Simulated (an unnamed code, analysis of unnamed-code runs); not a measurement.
# Capture and optical transitions at V_H in MgH2 (P4_2/mnm) (+1/0), part 2 of 2

How strongly does a change of charge at V_H couple to the lattice of MgH2 (P4_2/mnm)? We take a cell of 216 host atoms with 1 H taken out, with the states relaxed beforehand.

unnamed code; plane-wave PAW DFT, PBEsol; two charge states of a defect supercell on the line between their minima, with what follows for optical transitions and capture.

So far. Step 3 (Single points along the line): On a common scale the upper curve is charge +1 with an electron at the conduction bottom, so its minimum is set 1.01 eV (gap less level) over that of charge 0. Step 4 (The curves put together): ΔQ = 2.910 amu½ Å, ΔR = 0.779 Å, so the mode's mass is 13.9 amu. Point groups read at 0.1 Å tolerance: 2 (lower state), 2 (upper state).

## (6) Orbitals for the electron–phonon coupling

Level of this step: plane-wave DFT on norm-conserving files, PBEsol; tight single point of a defect supercell with an export of orbitals (unnamed code).

The coupling needs overlaps of orbitals at neighbouring structures, which the program takes from norm-conserving runs with a tight threshold. They are made at the minimum of charge 0, the less charged state, and at four steps along the line, two short and two twice as long. The cutoff is set under the files' recommended 1143 eV to save time; its effect on the coupling is not tested here.

The input cc1.nc0/input.yaml has the atoms of cc1.q0_M1.l0/input.yaml; these sections differ:

```yaml
crystal:
  symmetry: { detect: false }
basis:
  xc_grid: 2
  ecutwfc: 820
hamiltonian:
  xc: pbesol
  pseudopotentials: { kind: nc }
scf:
  occupations: { method: fermi_dirac, width: 0.01 }
  max_iter: 120
  lower_state_search: "off"
  n_extra_bands: 109
  convergence: { dr2_threshold: "1.0e-12 eV" }
output:
  orbitals: { bands: [v30, c30], seedname: "../cc1.nc0" }
  eigenstates: { localisation: true }
checkpoint:
  write: "../cc1.nc0.run"
  compress: false
  write_wavefunctions: true
  write_every: 100000
```

Left out against it: crystal.host.

Launch:

```
> dft run input.yaml --threads 4 --pin off --max-ram 15073MiB --backend cpu --events-out ev --progress --plain --runs-dir out
```

Numbers of over 12 decimals in the logs are rounded to 6 here.

The log of the run:

```text
[...]
Warning: basis.ecutwfc = 820 eV is below the records' recommended 1142.878222 eV, and the density's cutoff is lower with it unless basis.ecutrho_ratio is high enough to keep the records' density cutoff: compare with a run at a higher cutoff
Warning: the band count 541 (scf.n_extra_bands) hosts the net moment |M| = 1.0000 μB (N_el = 863) but caps the reachable moment at 2·n_bands − N_el = 219.0000 μB, below the 647 bands that the automatic rule leaves for it — a moment growing past the seed, or [...]
[...]
Crystal: 215 atoms, lattice volume = 2170.466 Å³
Basis set: ecut = 820 eV, 115731 PW (Γ), exchange–correlation on 320×320×240 points (8 copies of the dense FFT grid, shifted against one another)
Bands: 541, of which v1, the nominal top of the filled ones, is band 432 counted from 1 (431 counted from 0)
Symmetry: 1 space group operations
k-points: 1
[...]
Starting moments: Σ|m| = 1 μB on 215 of 215 sites
[...]
SCF iter   1: F=—  HF=-118480.582656 eV  |F-HF|=—  |Δ(HF+E_count)|=         —  Δρ=4.56e-2 (↑4.56e-2 ↓4.56e-2)  dr2=1.35e2  dr2_m=4.36e-2  M=1.000 μB ∫|m|=1.040 μB  β_m=0.30  ethr=3.10e-3  ⟨swp⟩=7.0  Hψ=4450  notcnv=0  defer=34
[...]
SCF iter  11: F=-118430.246582 eV  HF=-118430.246582 eV  |F-HF|=8.73e-11  |Δ(HF+E_count)|=  2.91e-11  Δρ=3.90e-9 (↑3.74e-9 ↓3.90e-9)  dr2=5.21e-13  dr2_m=8.69e-15  M=1.000 μB ∫|m|=1.046 μB  ethr=1.00e-12  ⟨swp⟩=15.5  Hψ=7113  notcnv=0
Converged-ψ floor refinement (derivative, response, wavefunction or occupation consumer): ⟨swp⟩=8.0  Hψ=3496  notcnv=0
SCF 1 converged in 11 iterations: F = -118430.246582 eV  dr2 = 5.21e-13
SCF converged after 11 iterations
[...]
Magnetization: 1.0000 μB (432.0000 up, 431.0000 down)
Absolute magnetization: 1.0463 μB (∫|ρ↑−ρ↓|)
[...]
Per-site moments (μB) at R_I (Å): [(8.626530755653952e-5, 0.794881), (1.7169135361742798e-5, 0.794847), (1.2798612302708353e-5, 0.794995), [... 212 left out ...]
Free energy (F): -118430.246582 eV
[...]
Internal energy: -118430.246582 eV  (E = F + TS)
E sigma→0 (E₀):  -118430.246582 eV
Fermi energy:    4.682453 (↑ 4.871021, ↓ 3.588078) eV
[...]
--- Band table (eV) ---
[...]
```

Run time: 4.1 min. Hardware: 4 threads of Arm Neoverse V2, shared host; peak memory 12 GiB.

Levels next to the filling edge (bands from 0):

```csv
spin,band,energy (eV),occupation,spread over (atoms)
down,425,1.662,1.00,77.9
down,426,1.663,1.00,73.0
down,427,1.887,1.00,69.1
down,428,1.939,1.00,75.1
down,429,1.942,1.00,74.8
down,430,1.943,1.00,75.1
down,431,5.224,0.00,17.3
down,432,5.621,0.00,171.0
down,433,5.626,0.00,166.7
down,434,5.849,0.00,194.9
down,435,5.851,0.00,194.1
up,426,1.659,1.00,72.8
up,427,1.879,1.00,68.2
up,428,1.936,1.00,74.7
up,429,1.937,1.00,75.1
up,430,1.940,1.00,75.0
up,431,4.141,1.00,12.3
up,432,5.607,0.00,170.7
up,433,5.609,0.00,170.3
up,434,5.836,0.00,198.5
up,435,5.836,0.00,198.4
up,436,6.113,0.00,160.4
```

The displaced runs:

```csv
Q (amu½ Å),outcome,energy less the first (meV),time
-0.2254,converged,5.89,4.4 min
-0.1127,converged,1.55,4.5 min
0.1127,converged,1.16,4.2 min
0.2254,converged,4.97,4.2 min
```

## (7) The coupling

The slope of the matrix element between the defect level and the band-edge states, along the line, is the coupling that drives capture.

cc1.yaml

```yaml
reference: cc1.nc0.orbitals
displaced: [cc1.nc1.orbitals, cc1.nc2.orbitals, cc1.nc3.orbitals, cc1.nc4.orbitals]
states: [v8, c8]
```

Launch:

```
> dft overlap-orbitals cc1.yaml
```

The log of the run:

```text
5 exports of 60 bands, 1 k-points, 2 spin channels
  cc1.nc1.orbitals: displacement 0.0604 Å, of one atom 0.0240 Å at most, of the centre of mass 0.0000 Å (removed); Q -0.22538 amu^1/2 Å
[...]
electron–phonon couplings W at the reference, in eV/(amu^1/2 Å), by a polynomial of degree 3 in Q (geometries fitted: 4); the fit error is an estimate, the difference from a quadratic fit; collinearity error 6.4e-8
spin up, k-point 0 (0.0000, 0.0000, 0.0000)
  state  energy (eV)  occupation  completeness       dE/dQ
  v8          1.6570      1.0000      0.999787    -0.00165
  v7          1.6585      1.0000      0.999890    -0.01118
  v6          1.6587      1.0000      0.999902    -0.01202
  v5          1.8786      1.0000      0.999958    -0.01803
  v4          1.9363      1.0000      0.999930    -0.00411
  v3          1.9372      1.0000      0.999954    -0.01485
  v2          1.9399      1.0000      0.999946    -0.00615
  v1          4.1410      1.0000      0.999385     0.56062
  c1          5.6069      0.0000      0.999937     0.00021
  c2          5.6092      0.0000      0.999958     0.00122
[...]
pair         difference (eV)         |W| |W corrected|   fit error   |W| (eV per Å of the norm)  derivative coupling of corrected W (1/(amu^1/2 Å))
  v1 c2                 1.4682    0.029326      0.030288    0.000013                     0.109493             0.020630
  v5 v1                 2.2624    0.030508      0.029883    0.000040                     0.113906             0.013208
  c4 c7                 0.4352    0.029164      0.029280    0.000010                     0.108888             0.067275
[...]
largest fit error between levels: 0.000040 eV/(amu^1/2 Å)
spin down, k-point 0 (0.0000, 0.0000, 0.0000)
  state  energy (eV)  occupation  completeness       dE/dQ
[...]
v4          1.9391      1.0000      0.999957    -0.01588
  v3          1.9415      1.0000      0.999930    -0.00308
  v2          1.9428      1.0000      0.999943    -0.00455
  v1          5.2239      0.0000      0.999367     0.47390
[...]
c5          6.1233      0.0000      0.999955     0.00048
  c6          6.1312      0.0000      0.999956    -0.00714
  c7          6.2790      0.0000      0.999975    -0.01076
  c8          6.2794      0.0000      0.999966    -0.00525
[...]
largest fit error between levels: 0.000060 eV/(amu^1/2 Å)
written to cc1.orbital_overlaps
```

It took 1.6 s on 4 threads.

W = d⟨defect|H|band⟩/dQ in eV amu⁻½ Å⁻¹, root mean square over the states named: the first spread-out states under and over the defect level, with partners within 0.06 eV, five at most; they need not be the host's band edges:

```csv
carrier,spin,defect level,edge states,|W|,|W| with the projectors' correction,fit error,slope of the defect level (same unit)
hole,up,v1,v2 v3 v4,0.00399,0.00381,1.8e-6,0.561
electron,up,v1,c1 c2,0.0207,0.0214,9.4e-6,0.561
```

The largest couplings of the defect level to single states of the window: c2 (+1.47 eV) 0.030, v5 (-2.26 eV) 0.030, c6 (+1.98 eV) 0.013, v4 (-2.21 eV) 0.0066, v6 (-2.48 eV) 0.0020.

## (8) Masses of the carriers

A charged centre draws or repels the carrier, by a factor that depends on its mass.

masses/input.yaml

```yaml
crystal:
  lattice:
    - [4.4771851529, 0.0, 0.0]
    - [0.0, 4.4771851529, 0.0]
    - [0.0, 0.0, 3.0077406997]
  atoms:
    - { symbol: Mg, position: [0.5, 0.5, 0.5] }
    - { symbol: Mg, position: [0.0, 0.0, 0.0] }
    - { symbol: H, position: [0.6955437503, 0.6955437503, 0.0] }
    - { symbol: H, position: [0.8044562497, 0.1955437503, 0.5] }
    - { symbol: H, position: [0.3044562497, 0.3044562497, 0.0] }
    - { symbol: H, position: [0.1955437503, 0.8044562497, 0.5] }
basis:
  ecutwfc: 420
  xc_grid: 2
hamiltonian:
  xc: pbesol
kpoints:
  mp_grid: { grid: [6, 6, 9] }
scf:
  occupations: { method: fixed }
  n_extra_bands: 6
  self_checks: high
output:
  eigenstates:
    kpoints:
      - [0.153646, 0.15625, -0.067708]
      - [0.17502298, 0.15625, -0.067708]
      - [0.13226902, 0.15625, -0.067708]
      - [0.153646, 0.17762698, -0.067708]
      - [0.153646, 0.13487302, -0.067708]
      - [0.153646, 0.15625, -0.0533471]
      - [0.153646, 0.15625, -0.0820689]
      - [0.398438, 0.398438, -0.5]
      - [0.41981498, 0.398438, -0.5]
      - [0.37706102, 0.398438, -0.5]
      - [0.398438, 0.41981498, -0.5]
      - [0.398438, 0.37706102, -0.5]
      - [0.398438, 0.398438, -0.4856391]
      - [0.398438, 0.398438, -0.5143609]
checkpoint:
  read: "../edges.run"
```

Launch:

```
> dft run input.yaml --threads 4 --pin off --max-ram 15073MiB --backend cpu --events-out ev --progress --plain --runs-dir out
```

The log of the run:

```text
[...]
Crystal: 6 atoms, lattice volume = 60.291 Å³
Basis set: ecut = 420 eV, 1187 PW (Γ), exchange–correlation on 60×60×48 points (8 copies of the dense FFT grid, shifted against one another)
Bands: 18, of which v1, the nominal top of the filled ones, is band 12 counted from 1 (11 counted from 0)
Symmetry: 16 space group operations
[...]
k-points: 50 of 324
[...]
SCF 1 converged in 2 iterations: F = -3887.787055 eV  dr2 = 1.12e-11
[...]
NSCF: frozen V_eff on 14 k-points
SCF converged after 2 iterations
Free energy (F): -3887.787055 eV
[...]
Internal energy: -3887.787055 eV  (E = F + TS)
E sigma→0 (E₀):  -3887.787055 eV
Fermi energy:    1.995358 eV
[...]
--- Band table (eV; the first three rows and the last of 50) ---
[...]
[... further k-points left out ...]
```

Elapsed: 0.58 s, on 4 threads; peak memory 0.32 GiB.

Second differences of the edge levels at 0.03 Å⁻¹, averaged as inverse masses over directions and degenerate bands, give 0.47 mₑ for electrons and 0.95 mₑ for holes (no spin–orbit coupling). They enter the Sommerfeld factor and the thermal velocity alone.

## (9) Capture of an electron, charge +1 to 0

The curves, the energy released (gap less level) and the coupling give the rate of capture by emission of many phonons. The lines are broadened by 0.8 of the final state's quantum from a parabola through all points (the command fits its own curves, starred points included); the degeneracy counts equivalent final structures from the two point groups.

cc1.electron.yaml

```yaml
curves:
  runs:
    initial: [cc1.qp1.lm0.4.run, cc1.qp1.l0.run, cc1.qp1.l0.5.run, cc1.qp1.l1.run, cc1.qp1.l1.4.run]
    final: [cc1.q0_M1.lm0.4.run, cc1.q0_M1.l0.run, cc1.q0_M1.l0.5.run, cc1.q0_M1.l1.run, cc1.q0_M1.l1.4.run]
energy_released: "1.014 eV"
coupling: 0.0214
coupling_at: final
degeneracy: 1
carrier:
  effective_mass: 0.473
  charge_ratio: -1
  epsilon: 10.63
temperatures: [77, 150, 250, 300, 500, 600]
broadening: "19.6 meV"
```

Launch:

```
> dft capture-carriers cc1.electron.yaml
```

The log of the run:

```text
initial          Q = 2.9099 u^1/2 Å, phonon energy 0.02859 eV, fitted to 0.00198 eV r.m.s.
final            Q = -0.0918 u^1/2 Å, phonon energy 0.02320 eV, fitted to 0.04349 eV r.m.s.
crossing         Q = 4.1689 u^1/2 Å, 0.1550 eV over the initial minimum, past the computed points
off the line     0.0000 u^1/2 Å at the most
volume           2170.47 Å^3
   T (K)   rate (1/s)   Sommerfeld   C (cm^3/s)     σ (cm^2)
    77.0    1.7396e11     2.0771e1    7.8425e-9   9.1156e-16
   150.0    3.7254e11     1.4884e1    1.2035e-8   1.0022e-15
   250.0    1.2584e12     1.1533e1    3.1500e-8   2.0320e-15
   300.0    2.0748e12     1.0532e1    4.7429e-8   2.7929e-15
   500.0    7.7978e12     8.1748e0    1.3836e-7   6.3109e-15
   600.0    1.1589e13     7.4730e0    1.8797e-7   7.8268e-15
note: cc1.q0_M1.l0.run: stability_check_not_made
note: cc1.q0_M1.l0.run: the other state has another charge; in a polar crystal, type polar_host for the relaxation beyond the cell
```

It took 0.3 s on 4 threads.

The same call with one choice changed, at 300 K:

```csv
change,C (cm³/s),ratio to the first
none,4.74e-08,1
the coupling taken at the initial minimum (wrong on purpose),3.98e-09,0.084
a broadening of 0.1 phonon quanta (wrong on purpose),4.52e-08,0.95
a broadening of 0.5 phonon quanta,4.54e-08,0.96
```

The fitted parabolas miss points or take in starred ones, and a rate that needs many phonons depends steeply on them.

## (10) Capture of a hole, charge 0 to +1

The curves, the energy released (the level) and the coupling give the rate of capture by emission of many phonons. The lines are broadened by 0.8 of the final state's quantum from a parabola through all points (the command fits its own curves, starred points included); the degeneracy counts equivalent final structures from the two point groups.

cc1.hole.yaml

```yaml
curves:
  runs:
    initial: [cc1.q0_M1.lm0.4.run, cc1.q0_M1.l0.run, cc1.q0_M1.l0.5.run, cc1.q0_M1.l1.run, cc1.q0_M1.l1.4.run]
    final: [cc1.qp1.lm0.4.run, cc1.qp1.l0.run, cc1.qp1.l0.5.run, cc1.qp1.l1.run, cc1.qp1.l1.4.run]
energy_released: "2.460 eV"
coupling: 0.00381
coupling_at: initial
degeneracy: 1
carrier:
  effective_mass: 0.954
  charge_ratio: 0
  epsilon: 10.63
temperatures: [77, 100, 150, 250, 300, 350]
broadening: "22.8 meV"
```

Launch:

```
> dft capture-carriers cc1.hole.yaml
```

The log of the run:

```text
initial          Q = 3.0021 u^1/2 Å, phonon energy 0.02320 eV, fitted to 0.04349 eV r.m.s.
final            Q = 0.0004 u^1/2 Å, phonon energy 0.02859 eV, fitted to 0.00198 eV r.m.s.
[...]
off the line     0.0000 u^1/2 Å at the most
volume           2170.47 Å^3
   T (K)   rate (1/s)   Sommerfeld   C (cm^3/s)     σ (cm^2)
    77.0     4.7237e1     1.0000e0   1.0253e-19   1.6924e-26
   100.0     1.5991e2     1.0000e0   3.4707e-19   5.0273e-26
   150.0     3.5684e3     1.0000e0   7.7451e-18   9.1601e-25
   250.0     5.7267e5     1.0000e0   1.2430e-15   1.1387e-22
   300.0     3.4105e6     1.0000e0   7.4024e-15   6.1905e-22
   350.0     1.3974e7     1.0000e0   3.0330e-14   2.3483e-21
note: cc1.q0_M1.l0.run: stability_check_not_made
note: cc1.qp1.l1.run: the other state has another charge; in a polar crystal, type polar_host for the relaxation beyond the cell
```

Wall time 0.3 s (4 threads).

The same call with one choice changed, at 300 K:

```csv
change,C (cm³/s),ratio to the first
none,7.40e-15,1
a broadening of 0.1 phonon quanta (wrong on purpose),7.11e-15,0.96
the coupling taken at the final minimum (wrong on purpose),3.82e-14,5.2
a broadening of 0.5 phonon quanta,7.22e-15,0.98
```

The fitted parabolas miss points or take in starred ones, and a rate that needs many phonons depends steeply on them.

## (11) Results

```
level (plus 1/0) above the valence top      : 2.46 eV
ΔQ                                          : 2.91 amu½ Å
relaxation energy of charge plus 1          : 0.82 eV
relaxation energy of charge 0               : 0.70 eV
effective phonon of charge 0                : 26 meV
Huang–Rhys factor of charge 0               : 26.4
vertical level, plus 1 to 0                 : 3.37 eV above the valence top
vertical level, 0 to plus 1                 : 1.42 eV above the valence top
coupling to the filled band states v2 v3 v4 : 0.0038 eV amu⁻½ Å⁻¹
coupling to the empty band states c1 c2     : 0.021 eV amu⁻½ Å⁻¹
```

What this shows: A change of charge +1/0 moves the atoms by ΔQ = 2.91 amu½ Å and the cell's lattice takes up 0.82 eV (charge +1) and 0.70 eV (charge 0). From the lower to the upper state's minimum the largest moves are 0.30 to 0.31 Å, by 3 Mg atoms, 1.9 to 2.0 Å from the defect's centre. From the cell's curves alone, an electron falling from the conduction bottom emits at 0.31 eV, and lifting it back takes 1.84 eV. For 0 to +1, the corrected one-particle levels (2.17 and 0.84 eV) miss the vertical level from total energies (1.42 eV) by up to 0.75 eV; PBEsol's curvature in the occupation and the error of the finite-size corrections both go into that miss. With the corrections the emission is 0.10 eV, not 0.31: the difference comes from what the ions beyond the cell would take up later and the corrections and alignments at the two structures. The electron coefficient changes by a factor of 0.96 with a broadening of 0.5 phonon quanta. The command's parabolas miss the computed points by half a phonon quantum or more, or take in starred points, so crossing and rate of the electron are rough. Capture of an electron releases 1.01 eV, and the run prints C = 4.7e-08 cm³/s at 300 K. It leaves out the ions beyond the cell, which in this polar host take up energy too and can raise a small rate by many orders of magnitude, so no verdict rests on it. Along this line the defect level barely couples to the filled band states taken, so the printed hole coefficient (7.4e-15 cm³/s at 300 K) isn't taken as a result: other states of the band, or modes off this line, can couple more. One coordinate stands for all modes. Where the curves cross high up or not at all, a rate falls steeply with the energy released, so the functional's gap error can move it by orders of magnitude. Ions beyond the cell can't answer the change of charge, so relaxation energies and S on the line, which come from uncorrected cell energies, are too small in ionic hosts, in small cells by a factor that can pass two. The runs told in this session's steps took 35 min of wall time together, on 4 threads. Keep in mind: PBEsol makes the gap too small and tends to spread out bound carriers.

[Logs are printed without paths, hosts, clocks, repeated set-up lines and the standing remarks that a program may print on its own settings, such as how far it seeks lower states.]

[Hosts, paths, dates, database ids (printed as entryN), source tags and the programs' standing remarks are cut or masked in the printed files.]

[For some hosts the program warned that the k-mesh of the response run may be too coarse for force constants and the static dielectric constant; such warnings are not shown here.]
